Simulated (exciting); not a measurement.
**Cd L₃-edge absorption of CdCl2, all-electron BSE**

How far do the exchange and direct terms reshape the Cd L₃ edge of CdCl2?

Program: exciting sodium. Level of theory: X-ray absorption, core-level Bethe-Salpeter equation, exchange and statically screened direct term, Tamm-Dancoff, all-electron LAPW+lo LDA. Results are calculated unless marked as measured.

The database entry behind the starting cell has ideal inner coordinates that were not refined, so it need not match the best structure at ambient conditions.

## Step 1: Set-up

It takes space group R-3m (No. 166, trigonal). The conventional cell has a = 3.850 Å, b = 3.850 Å, c = 17.460 Å, α = 90.00°, β = 90.00°, γ = 120.00°. Cd has 6 Cl at 2.66 Å nearest. Cl has 3 Cd at 2.66 Å nearest. Farther neighbours and most contacts between anions are not listed.

Coordinates:

```xyz
3
Lattice="1.9250 1.1114 5.8200 -1.9250 1.1114 5.8200 0.0000 -2.2228 5.8200" Properties=species:S:1:pos:R:3 pbc="T T T"
Cd    0.0000    0.0000    0.0000
Cl    0.0000    0.0000   13.0950
Cl    0.0000    0.0000    4.3650
```

Differences between curves are given as r.m.s. difference over r.m.s. height.

## Step 2: Ground state

The species files are the program's own, with muffin-tin radii set in the input.

Contents of input.xml:

```
<input>
  <title>CdCl2</title>
  <structure speciespath="." autormt="false" epslat="1.0e-5">
    <crystal>
      <basevect>3.6377227892 2.1002402316 10.9982060433</basevect>
      <basevect>-3.6377227892 2.1002402316 10.9982060433</basevect>
      <basevect>0.0000000000 -4.2004804632 10.9982060433</basevect>
    </crystal>
    <species speciesfile="Cd.xml" rmt="2.300">
      <atom coord="0.0000000000 0.0000000000 0.0000000000"/>
    </species>
    <species speciesfile="Cl.xml" rmt="2.300">
      <atom coord="0.7500000000 0.7500000000 0.7500000000"/>
      <atom coord="0.2500000000 0.2500000000 0.2500000000"/>
    </species>
  </structure>
  <groundstate do="fromscratch" xctype="LDA_PW" ngridk="4 4 4" rgkmax="7" gmaxvr="14" nempty="8" swidth="0.001" maxscl="100" epsengy="1e-5"/>
</input>
```

Run with:

```console
> OMP_NUM_THREADS=1 mpirun -n 2 exciting
```

The log of the run:

```text
EXCITING SODIUM started
********************************************************************************
* Ground-state run starting from atomic densities                              *
********************************************************************************
+ Starting initialization                                                      +
 Lattice vectors (cartesian) :
      3.6377227892      2.1002402316     10.9982060433
     -3.6377227892      2.1002402316     10.9982060433
      0.0000000000     -4.2004804632     10.9982060433
 Reciprocal lattice vectors (cartesian) :
      0.8636151889      0.4986084618      0.1904306115
     -0.8636151889      0.4986084618      0.1904306115
     -0.0000000000     -0.9972169235      0.1904306115
 Unit cell volume                           :     504.1638197541
 Brillouin zone volume                      :       0.4920032016
 Species :    1 (Cd)
     parameters loaded from                 :    Cd.xml
     name                                   :    cadmium
     nuclear charge                         :     -48.00000000
     electronic charge                      :      48.00000000
     atomic mass                            :  204912.71750000
     muffin-tin radius                      :       2.30000000
     # of radial points in muffin-tin       :     400
     atomic positions (lattice) :
       1 :   0.00000000  0.00000000  0.00000000
 Species :    2 (Cl)
     parameters loaded from                 :    Cl.xml
     name                                   :    chlorine
     nuclear charge                         :     -17.00000000
     electronic charge                      :      17.00000000
     atomic mass                            :   64626.31859000
     muffin-tin radius                      :       2.30000000
     # of radial points in muffin-tin       :     300
     atomic positions (lattice) :
       1 :   0.75000000  0.75000000  0.75000000
       2 :   0.25000000  0.25000000  0.25000000
 Total number of atoms per unit cell        :       3
 Spin treatment                             :    spin-unpolarised
 Number of Bravais lattice symmetries       :      12
 Number of crystal symmetries               :      12
 k-point grid                               :       4    4    4
 Total number of k-points                   :      13
 k-point set is reduced with crystal symmetries
 R^MT_min * |G+k|_max (rgkmax)              :       7.00000000
 Species with R^MT_min                      :       1 (Cd)
 Maximum |G+k| for APW functions            :       3.04347826
 Maximum |G| for potential and density      :      14.00000000
 G-vector grid sizes                        :      54    54    54
 Total number of G-vectors                  :   23317
 Maximum angular momentum used for
     APW functions                          :       8
     computing H and O matrix elements      :       8
     potential and density                  :       8
     inner part of muffin-tin               :       2
 Total nuclear charge                       :     -82.00000000
 Total electronic charge                    :      82.00000000
 Total core charge                          :      50.00000000
 Total valence charge                       :      32.00000000
 Number of empty states                     :       8
 Total number of valence states             :      25
 Maximum Hamiltonian size                   :     271
 Maximum number of plane-waves              :     251
 Total number of local-orbitals             :      20
 Exchange-correlation type                  :       3
     Perdew-Wang, Phys. Rev. B 45, 13244 (1992)
 Smearing scheme                            :    Gaussian
 Smearing width                             :       0.00100000
 Using multisecant Broyden potential mixing
+ Ending initialization                                                        +
********************************************************************************
* Groundstate module started                                                   *
********************************************************************************
 Output level for this task is set to normal
+ Self-consistent loop started                                                 +
 Density and potential initialised from atomic data
+ SCF iteration number :    1                                                  +
 Total energy                               :     -6504.74186295
 _______________________________________________________________
 Fermi energy                               :         0.05818727
 Kinetic energy                             :      6790.67066712
 Coulomb energy                             :    -13092.03706507
 Exchange energy                            :      -196.12108090
 Correlation energy                         :        -7.25438409
 DOS at Fermi energy (states/Ha/cell)       :         0.00000000
 Electron charges :
     core                                   :        50.00000000
     core leakage                           :         0.00125204
     valence                                :        32.00000000
     interstitial                           :         4.22317019
     charge in muffin-tin spheres :
                  atom     1    Cd          :        45.69757571
                  atom     2    Cl          :        16.03962705
                  atom     3    Cl          :        16.03962705
     total charge in muffin-tins            :        77.77682981
     total charge                           :        82.00000000
 Estimated fundamental gap                  :         0.13512863
        valence-band maximum at   13      0.5000  0.5000  0.5000
     conduction-band minimum at    1      0.0000  0.0000  0.0000
[... further iterations ...]
| Convergence targets achieved. Performing final SCF iteration                 +
 Total energy                               :     -6511.50380279
 _______________________________________________________________
 Fermi energy                               :         0.05280670
 Kinetic energy                             :      6784.47044959
 Coulomb energy                             :    -13092.61851143
 Exchange energy                            :      -196.10362196
 Correlation energy                         :        -7.25211899
 DOS at Fermi energy (states/Ha/cell)       :         0.00000000
 Electron charges :
     core                                   :        50.00000000
     core leakage                           :         0.00122786
     valence                                :        32.00000000
     interstitial                           :         4.38578782
     charge in muffin-tin spheres :
                  atom     1    Cd          :        45.87304930
                  atom     2    Cl          :        15.87058144
                  atom     3    Cl          :        15.87058144
     total charge in muffin-tins            :        77.61421218
     total charge                           :        82.00000000
 Estimated fundamental gap                  :         0.11378510
        valence-band maximum at    7      0.5000  0.5000  0.0000
     conduction-band minimum at    1      0.0000  0.0000  0.0000
+ Self-consistent loop stopped                                                 +
 STATE.OUT is written
********************************************************************************
* Groundstate module stopped                                                   *
********************************************************************************
 Total time spent (seconds)                 :        96.37
- CAUTION! Warnings have been written in file WARNING.OUT !                    -
| EXCITING SODIUM stopped                                                      =
```

Wall time 99 s (2 MPI ranks of Intel Xeon at 2.50GHz (Skylake/Cascade Lake), shared host).

The warnings file holds hints only, no warning.

The mesh shows a gap of 3.10 eV. Core levels (Dirac, from the valence top):

```
atom  level  energy (eV)
  Cd  2s1/2      -3925.1
  Cd  2p1/2      -3655.9
  Cd  2p3/2      -3463.7
  Cd  3s1/2       -726.4
  Cd  3p1/2       -618.4
  Cd  3p3/2       -584.0
  Cd  3d3/2       -392.1
  Cd  3d5/2       -385.1
  Cd  4s1/2       -100.0
```

## Step 3: A richer basis for the empty states

Each species file gets more local orbitals, built from u and its energy derivative at 0.15 Ha and u at 0.9 Ha.

input.xml is that of step 2.

Contents of SPECIES.xml, added lines:

```
<lo l="L">  <!-- L = 0, 1, 2 -->
  <wf matchingOrder="0" trialEnergy="0.1500" searchE="false"/>
  <wf matchingOrder="1" trialEnergy="0.1500" searchE="false"/>
  <wf matchingOrder="0" trialEnergy="0.9000" searchE="false"/>
</lo>
```

Run with:

```console
> OMP_NUM_THREADS=1 mpirun -n 2 exciting
```

The log of the run:

```text
EXCITING SODIUM started
********************************************************************************
* Ground-state run starting from atomic densities                              *
********************************************************************************
+ Starting initialization                                                      +
[... lattice and species ...]
 Spin treatment                             :    spin-unpolarised
 Number of Bravais lattice symmetries       :      12
[...]
+ Self-consistent loop stopped                                                 +
 STATE.OUT is written
********************************************************************************
* Groundstate module stopped                                                   *
********************************************************************************
 Total time spent (seconds)                 :        83.85
- CAUTION! Warnings have been written in file WARNING.OUT !                    -
| EXCITING SODIUM stopped                                                      =
[key lines of the parts left out:]
Total energy                               :     -6511.50511748
Fermi energy                               :         0.05333557
```

Elapsed: 87 s, on 2 MPI ranks.

Against the first ground state the total energy moves by -12 meV an atom and the gap by -0.03 eV.

[end of part 1 of 3]

[Banner, clock and machine lines of the logs are left out without a mark of their own.]

[Logs are printed without paths, hosts, clocks, repeated set-up lines and the standing remarks that a program may print on its own settings, such as how far it seeks lower states.]

[Hosts, paths, dates, database ids (printed as entryN), source tags and the programs' standing remarks are cut or masked in the printed files.]
